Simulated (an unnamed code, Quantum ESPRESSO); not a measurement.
## ZnO (zincite): modes at Γ and the response to a field

Which modes does ZnO (zincite) have at the zone centre?

Calculated with Quantum ESPRESSO 7.5; DFT LDA, scalar-relativistic, plane waves, JTH PAW pseudopotentials.

The experiments to compare with:

“Local structures of polar wurtzites Zn1-xMgxO studied by Raman and 67Zn/25Mg NMR spectroscopies and by total neutron scattering” (2008, arxiv:0808.0492) reports for ZnO, wurtzite, by time-of-flight neutron powder diffraction (polycrystalline, from oxalate precursor, 298 K): lattice constant a (a, Rietveld) 3.24945 ± 1e-05 Å; lattice constant c (c, Rietveld) 5.20574 ± 3e-05 Å.

For ZnO, wurtzite (single microrod grown by vapour-phase transport, unstrained, light polarised perpendicular to c, 300 K), “Two Photon–Pumped Whispering‐Gallery Mode Lasing and Dynamic Regulation” (2019, pmc:6864518) gives, by polarised confocal micro-Raman, 532 nm: Raman mode (E2(low)) 95 cm⁻¹ [single microrod on PET; all modes in this set lie about 4 cm-1 below usual ZnO values …]; Raman mode (A1(TO)) 374 cm⁻¹ [single microrod on PET; all modes in this set lie about 4 cm-1 below usual ZnO values …]; Raman mode (E2(high)) 434.6 cm⁻¹ [single microrod on PET; all modes in this set lie about 4 cm-1 below usual ZnO values …].

This is a report of a sequence of runs, with most program output left out.

### 1. The structure

It takes space group P6_3mc (No. 186, hexagonal). Conventional cell: a = 3.249 Å, b = 3.249 Å, c = 5.206 Å, α = 90.00°, β = 90.00°, γ = 120.00°. Nearest to Zn lie 4 O at 1.97 to 1.98 Å. Nearest to O lie 4 Zn at 1.97 to 1.98 Å. Farther neighbours and most contacts between anions are not listed.

Structure file:

```cif
data_structure
_symmetry_space_group_name_H-M 'P6_3mc'
_symmetry_Int_Tables_number 186
_cell_length_a 3.2493
_cell_length_b 3.2493
_cell_length_c 5.2057
_cell_angle_alpha 90.000
_cell_angle_beta 90.000
_cell_angle_gamma 120.000
_cell_volume 47.60
loop_
_atom_site_label
_atom_site_type_symbol
_atom_site_symmetry_multiplicity
_atom_site_Wyckoff_symbol
_atom_site_fract_x
_atom_site_fract_y
_atom_site_fract_z
_atom_site_occupancy
Zn1 Zn 2 b 0.33333 0.66667 0.50000 1
O1 O 2 b 0.66667 0.33333 0.37901 1
```

### 2. A first look

A cheap run with smearing and empty bands tells whether the crystal has a gap, which decides between fixed occupations and smearing later on.

File probe.in:

```
 &control
    calculation='scf',
    prefix='x',
    outdir='./tmp',
    pseudo_dir='./pseudo',
    tprnfor=.true.,
    tstress=.true.,
    verbosity='high',
 /
 &system
    ibrav=0,
    nat=4,
    ntyp=2,
    ecutwfc=50.0,
    ecutrho=250.0,
    occupations='smearing',
    smearing='gaussian',
    degauss=0.01,
 /
 &electrons
    conv_thr=1.0d-07,
    mixing_beta=0.7,
    electron_maxstep=100,
 /
ATOMIC_SPECIES
 Zn     65.3800  Zn.upf
 O      15.9990  O.upf
CELL_PARAMETERS angstrom
     3.249308000    0.000000000    0.000000000
    -1.624654000    2.813983270    0.000000000
     0.000000000    0.000000000    5.205709000
ATOMIC_POSITIONS crystal
 Zn     0.333333330   0.666666670   0.500000000
 Zn     0.666666670   0.333333330   0.000000000
 O      0.666666670   0.333333330   0.379010000
 O      0.333333330   0.666666670   0.879010000
K_POINTS automatic
 6 6 4 0 0 0
```

Started as:

```
OMP_NUM_THREADS=1 mpirun -n 4 pw.x -nk 4 -in probe.in > probe.out
```

Read from the output:

```
volume per atom   : 11.90 Å³
pressure          : -7.803 GPa
gap on the k-mesh : 0.7267 eV
```

A gap of 0.73 eV opens on this mesh, so the crystal is taken as an insulator; the start stands at -7.8 GPa.

### 3. Relaxation

The relaxation runs at a cutoff a fifth above that of the response, since stress converges more slowly with the basis than frequencies do. Forces and stress are brought to rest with tight thresholds.

File relax.in:

```
 &control
    calculation='vc-relax',
    prefix='x',
    outdir='./tmp',
    pseudo_dir='./pseudo',
    tprnfor=.true.,
    tstress=.true.,
    forc_conv_thr=2.0d-05,
    etot_conv_thr=1.0d-07,
    nstep=40,
 /
 &system
    ibrav=0,
    nat=4,
    ntyp=2,
    ecutwfc=60,
    ecutrho=300.0,
    occupations='fixed',
    nbnd=20,
 /
 &electrons
    conv_thr=1.0d-11,
    mixing_beta=0.7,
    electron_maxstep=100,
 /
 &ions
 /
 &cell
    press_conv_thr=0.2,
 /
ATOMIC_SPECIES
 Zn     65.3800  Zn.upf
 O      15.9990  O.upf
CELL_PARAMETERS angstrom
     3.249308000    0.000000000    0.000000000
    -1.624654000    2.813983270    0.000000000
     0.000000000    0.000000000    5.205709000
ATOMIC_POSITIONS crystal
 Zn     0.333333330   0.666666670   0.500000000
 Zn     0.666666670   0.333333330   0.000000000
 O      0.666666670   0.333333330   0.379010000
 O      0.333333330   0.666666670   0.879010000
K_POINTS automatic
 9 9 6 0 0 0
```

Started as:

```
OMP_NUM_THREADS=1 mpirun -n 4 pw.x -nk 4 -in relax.in > relax.out
```

Relaxation path:

```
step  energy less that of the first step (eV)  largest force (eV/Å)  pressure (GPa)  volume (Å³)
   1                                   0.0000                0.0506           -7.91        47.60
   2                                  -0.0619                0.0208           -2.19        45.70
   3                                  -0.0664                0.0103            0.27        45.01
   4                                  -0.0665                0.0111            0.02        45.08
   5                                  -0.0665                0.0123           -0.05        45.10
   6                                  -0.0666                0.0120           -0.09        45.11
   7                                  -0.0666                0.0073           -0.06        45.11
   8                                  -0.0666                0.0029           -0.03        45.10
   9                                  -0.0666                0.0002           -0.01        45.09
  10                                  -0.0666                0.0001            0.00        45.09
  11                                  -0.0597                0.0002           -0.06        45.09
```

```
conventional cell, symmetrised  before  after  change
                         a (Å)   3.249  3.181  -2.1 %
                         b (Å)   3.249  3.181  -2.1 %
                         c (Å)   5.206  5.144  -1.2 %
              volume (Å³/atom)   11.90  11.27  -5.3 %
```

The last row of the table of steps is pw.x's closing run on a basis chosen anew for the final cell, so its energy can jump.

This step gave:

```
volume per atom   : 11.27 Å³
pressure          : -0.06333 GPa
gap on the k-mesh : 0.8030 eV
```

The volume changes by -5.3 % from the cell with which this run began.

### 4. Ground state

The response is built on this ground state, so it is converged far tighter than an energy would need. With a gap, occupations are fixed, which also allows the response to an electric field.

File scf.in:

```
 &control
    calculation='scf',
    prefix='x',
    outdir='./tmp',
    pseudo_dir='./pseudo',
    tprnfor=.true.,
    tstress=.true.,
 /
 &system
    ibrav=0,
    nat=4,
    ntyp=2,
    ecutwfc=50.0,
    ecutrho=250.0,
    occupations='fixed',
    nbnd=20,
 /
 &electrons
    conv_thr=1.0d-12,
    mixing_beta=0.7,
    electron_maxstep=100,
 /
ATOMIC_SPECIES
 Zn     65.3800  Zn.upf
 O      15.9990  O.upf
CELL_PARAMETERS angstrom
     3.181331176    0.000000000    0.000000000
    -1.590665588    2.755113616    0.000000000
     0.000000000    0.000000000    5.144038139
ATOMIC_POSITIONS crystal
 Zn     0.333333333   0.666666667   0.500332471
 Zn     0.666666667   0.333333333   0.000332471
 O      0.666666667   0.333333333   0.378677529
 O      0.333333333   0.666666667   0.878677529
K_POINTS automatic
 9 9 6 0 0 0
```

Started as:

```
OMP_NUM_THREADS=1 mpirun -n 4 pw.x -nk 4 -in scf.in > scf.out
```

Read from the output:

* pressure: 0.05767 GPa
* gap on the k-mesh: 0.8018 eV

The cell stands at 0.058 GPa, close enough for phonons.

### 5. Linear response at Γ

At q = 0 one unit cell holds all displacements; symmetry groups them into irreducible representations that are solved one by one. The response to a field gives ε∞ and the Born charges, which polar modes need.

File ph.in:

```
phonons
 &inputph
    prefix='x',
    outdir='./tmp',
    fildyn='g.dyn',
    tr2_ph=1.0d-18,
    epsil=.true.,
 /
0.000000000000 0.000000000000 0.000000000000
```

Started as:

```
OMP_NUM_THREADS=1 mpirun -n 4 ph.x -nk 4 -in ph.in > ph.out
```

Read from the output:

```
miss of the charge sum rule                                       : 0.01834 e
largest acoustic frequency at the zone centre before the sum rule : -1.87 cm⁻¹
highest optical zone-centre mode (no LO-TO term)                  : 557.5 cm⁻¹
lowest optical zone-centre mode                                   : 90.07 cm⁻¹
mean high-frequency dielectric constant                           : 5.282
largest Born charge in size (third of the trace)                  : 2.097 e
```

Born charge (rows field, columns displacement), before the sum rule (e), principal values of the symmetric part by kind of site:

```
atom  atoms with these values    low  middle   high   mean
 Zn1                        2   2.07    2.07   2.12   2.09
  O3                        2  -2.13   -2.08  -2.08  -2.10
```

In full for Zn1:

```
2.07 0.00 0.00
0.00 2.07 0.00
0.00 0.00 2.12
```

High-frequency dielectric tensor:

```
5.32 0.00 0.00
0.00 5.32 0.00
0.00 0.00 5.21
```

The acoustic modes at Γ come out as far as 1.9 cm⁻¹ from zero, where they should vanish, a small numerical error; the Born charges miss their sum rule by 0.018 e, which is good.

### 6. Zone-centre analysis

A rigid shift of the crystal must cost nothing, but grids and finite bases break this; the acoustic sum rule is imposed before the matrix is diagonalised again. With Born charges the intensities follow, and the static dielectric tensor.

File dynmat.in:

```
 &input
    fildyn='g.dyn',
    asr='crystal',
    fileig='dynmat.eig',
    lperm=.true.,
 /
```

Started as:

```
dynmat.x -in dynmat.in > dynmat.out
```

Numbers from this step:

```
mean static dielectric constant : 9.783
```

Unit eigenvectors of the mass-weighted matrix after the sum rule; no LO-TO term. The modes at Γ (shares of kinetic energy by element, %):

```
mode  frequency (cm⁻¹)  symmetry  Zn %  O %
   1               0.0  acoustic    80   20
   2               0.0  acoustic    80   20
   3               0.0  acoustic    80   20
   4              90.1        E2    85   15
   5              90.1        E2    85   15
   6             262.7        B1    98    2
   7             395.0        A1    20   80
   8             413.1        E1    20   80
   9             413.1        E1    20   80
  10             446.3        E2    15   85
  11             446.3        E2    15   85
  12             557.5        B1     2   98
```

Displacements in mode 4 (90.1 cm⁻¹), the largest set to 1:
```
Zn1  1.00  0.40  0.00
Zn2 -1.00 -0.40  0.00
O3   0.84  0.34  0.00
O4  -0.84 -0.34  0.00
```

Displacements in mode 12 (557.5 cm⁻¹), the largest set to 1:
```
Zn1  0.00  0.00  0.07
Zn2  0.00  0.00 -0.07
O3   0.00  0.00  1.00
O4   0.00  0.00 -1.00
```

Degenerate modes summed, no LO-TO term. Lines of the infrared spectrum (strongest = 100):

```
position (cm⁻¹)  lines merged  label  IR intensity, relative
             90             2     E2                     0.0
            263             1     B1                     0.0
            395             1     A1                      52
            413             2     E1                     100
            446             2     E2                     0.0
            558             1     B1                     0.0
```

Static dielectric tensor (ions relaxed, fixed cell):

```
 9.61  0.00  0.00
 0.00  9.61  0.00
 0.00  0.00 10.13
```

The rule moves no optical mode by more than 0.1 cm⁻¹.

### 7. Sum rules set otherwise: a sum rule for molecules or wires on a crystal

This rule also removes rotations, which suits molecules and not a crystal; it is tried to see the harm.

File dynmat.in:

```
 &input
    fildyn='g.dyn',
    asr='zero-dim',
    fileig='dynmat.eig',
    lperm=.true.,
 /
```

Started as:

```
dynmat.x -in dynmat.in > dynmat.out
```

The run ended normally, but on settings that are not sound.

The fault: a sum rule for molecules or wires on a crystal; 3 optical modes are projected out to zero frequency, as if they were rotations, and the static dielectric tensor is spoilt.

For a crystal the rule has to be 'simple' or 'crystal'.

Zone-centre frequencies as printed; negative means imaginary. Modes:

```
mode  frequency (cm⁻¹)
   1                 0
   2                 0
   3                 0
   4                 0
   5                 0
   6                 0
   7             101.9
   8             118.7
   9             295.7
  10               395
  11             425.8
  12             549.8
```

### 8. Sum rules set otherwise (asr simple)

The rule can be imposed in more than one way; the choices should agree where the raw error is small.

File dynmat.in:

```
 &input
    fildyn='g.dyn',
    asr='simple',
    fileig='dynmat.eig',
    lperm=.true.,
 /
```

Started as:

```
dynmat.x -in dynmat.in > dynmat.out
```

Zone-centre frequencies as printed; negative means imaginary. Modes:

```
mode  frequency (cm⁻¹)
   1                 0
   2                 0
   3                 0
   4             90.07
   5             90.07
   6             262.8
   7               395
   8             413.1
   9             413.1
  10             446.3
  11             446.3
  12             557.5
```

Against the first rule no mode moves by more than 0.1 cm⁻¹.

### 9. The LO-TO splitting (1 0 0)

A longitudinal polar mode sets up a macroscopic field that stiffens it; the term hangs on the direction from which q goes to zero.

File dynmat.in:

```
 &input
    fildyn='g.dyn',
    asr='crystal',
    fileig='dynmat.eig',
    q(1)=1.0,
    q(2)=0.0,
    q(3)=0.0,
 /
```

Started as:

```
dynmat.x -in dynmat.in > dynmat.out
```

Read from the output:

| Property | Result |
| --- | --- |
| highest mode moved by the LO-TO term | 555.2 cm⁻¹ |

Zone-centre frequencies as printed; negative means imaginary. Modes:

```
mode  frequency (cm⁻¹)
   1                 0
   2                 0
   3                 0
   4             90.07
   5             90.07
   6             262.7
   7               395
   8             413.1
   9             446.3
  10             446.3
  11             555.2
  12             557.5
```

The field moves one mode, from 413 to 555 cm⁻¹; the others stay.

### 10. The LO-TO splitting (0 0 1)

File dynmat.in:

```
 &input
    fildyn='g.dyn',
    asr='crystal',
    fileig='dynmat.eig',
    q(1)=0.0,
    q(2)=0.0,
    q(3)=1.0,
 /
```

Started as:

```
dynmat.x -in dynmat.in > dynmat.out
```

Read from the output:

```
highest mode moved by the LO-TO term : 550.9 cm⁻¹
```

Zone-centre frequencies as printed; negative means imaginary. Modes:

```
mode  frequency (cm⁻¹)
   1                 0
   2                 0
   3                 0
   4             90.07
   5             90.07
   6             262.7
   7             413.1
   8             413.1
   9             446.3
  10             446.3
  11             550.9
  12             557.5
```

The field moves one mode, from 395 to 551 cm⁻¹; the others stay.

### 11. Modes along a direction of q (1 1 1)

File dynmat.in:

```
 &input
    fildyn='g.dyn',
    asr='crystal',
    fileig='dynmat.eig',
    q(1)=1.0,
    q(2)=1.0,
    q(3)=1.0,
 /
```

Started as:

```
dynmat.x -in dynmat.in > dynmat.out
```

Numbers from this step:

| Quantity | Value |
| --- | --- |
| highest mode moved by the LO-TO term | 553.9 cm⁻¹ |

Zone-centre frequencies as printed; negative means imaginary. Modes:

```
mode  frequency (cm⁻¹)
   1                 0
   2                 0
   3                 0
   4             90.07
   5             90.07
   6             262.7
   7             400.9
   8             413.1
   9             446.3
  10             446.3
  11             553.9
  12             557.5
```

The field moves 2 modes; the highest of them now lies at 554 cm⁻¹, where the highest that moved away lay at 413.

### 12. Cross-check with the unnamed code

The same cell goes through another code, with its own cutoff. The potentials differ. Its k mesh is centred on Γ.

This step: DFT LDA, scalar-relativistic, plane waves, PseudoDojo norm-conserving pseudopotentials (unnamed code).

File input.yaml:

```yaml
crystal:
  lattice:
    - [3.1813311763, 0.0, 0.0]
    - [-1.5906655881, 2.7551136165, 0.0]
    - [0.0, 0.0, 5.144038139]
  atoms:
    - { symbol: Zn, position: [0.3333333333, 0.6666666667, 0.5003324707] }
    - { symbol: Zn, position: [0.6666666667, 0.3333333333, 0.0003324707] }
    - { symbol: O, position: [0.6666666667, 0.3333333333, 0.3786775293] }
    - { symbol: O, position: [0.3333333333, 0.6666666667, 0.8786775293] }
kpoints:
  mp_grid: { grid: [9, 9, 6] }
hamiltonian:
  xc: lda
  pseudopotentials: { kind: nc, accuracy: standard }
scf:
  occupations: { method: fixed }
output:
  eigenvalues: true
phonons:
  method: dfpt
  dielectric: true
  rigid_motions: translations
```

Started as:

```
dft run input.yaml --threads 4 --pin off --max-ram 16384MiB --backend cpu --events-out ev --progress --plain --runs-dir out
```

The job ended after 3.7 min (4 threads; peak memory 2.9 GiB; 14 min of CPU time).

This step gave:

```yaml
gap_on_the_k_mesh: 0.8738 eV
sum_rule_residual_before_enforcement: 1.81e-4 eV/Å²
miss_of_the_charge_sum_rule: 0.003050 e
estimated_error_of_the_dielectric_tensor: 0.01455
estimated_error_of_the_born_charges: 0.02174 e
highest_optical_zone_centre_mode_no_lo_to_term: 558.8 cm⁻¹
lowest_optical_zone_centre_mode: 90.17 cm⁻¹
mean_high_frequency_dielectric_constant: 4.962
mean_static_dielectric_constant: 9.458
highest_mode_moved_by_the_lo_to_term: 565.7 cm⁻¹
```

Transverse modes. Infrared lines, with heights relative to the strongest:

```
position (cm⁻¹)  label  IR intensity ((D/Å)²/amu), degenerate modes summed, relative
             90     E2                                                           0.0
            263     B1                                                           0.0
            396     A1                                                            53
            414     E1                                                           100
            447     E2                                                           0.0
            559     B1                                                           0.0
```

The log warns that the force constants on this k mesh are to be taken as unconverged.

### 13. The two compared: QE JTH and the unnamed code, PseudoDojo

Worked out from the results:

- root-mean-square difference: 0.78 cm⁻¹
- largest difference: 1.26 cm⁻¹

Frequencies side by side, by row:

```
q (reciprocal lattice)  mode  QE JTH (cm⁻¹)  unnamed, PseudoDojo (cm⁻¹)
                 0 0 0     1              0                          0
                 0 0 0     2              0                          0
                 0 0 0     3              0                          0
                 0 0 0     4          90.07                      90.17
                 0 0 0     5          90.07                      90.17
                 0 0 0     6          262.7                      262.9
                 0 0 0     7            395                        396
                 0 0 0     8          413.1                      414.3
                 0 0 0     9          413.1                      414.3
                 0 0 0    10          446.3                      446.6
                 0 0 0    11          446.3                      446.6
                 0 0 0    12          557.5                      558.8
```

The two runs side by side. Further quantities:

```
                                                                               quantity  QE JTH  unnamed, PseudoDojo
                                                                                mean ε∞   5.282               4.962
largest Born charge in size (e; the first before, the second after the charge sum rule)   2.097               2.097
                                                       summed IR intensity ((D/Å)²/amu)   47.19               47.38
```

At the zone centre the largest difference (acoustic modes at Γ apart) is 0.2 % of the highest mode; ε∞ differs by 6.4 %.

[end of part 1 of 2]

[Host names and launcher messages were left out of these logs when they were recorded.]

[Logs are printed without paths, hosts, clocks, repeated set-up lines and the standing remarks that a program may print on its own settings, such as how far it seeks lower states.]

[Hosts, paths, dates, database ids (printed as entryN), source tags and the programs' standing remarks are cut or masked in the printed files.]
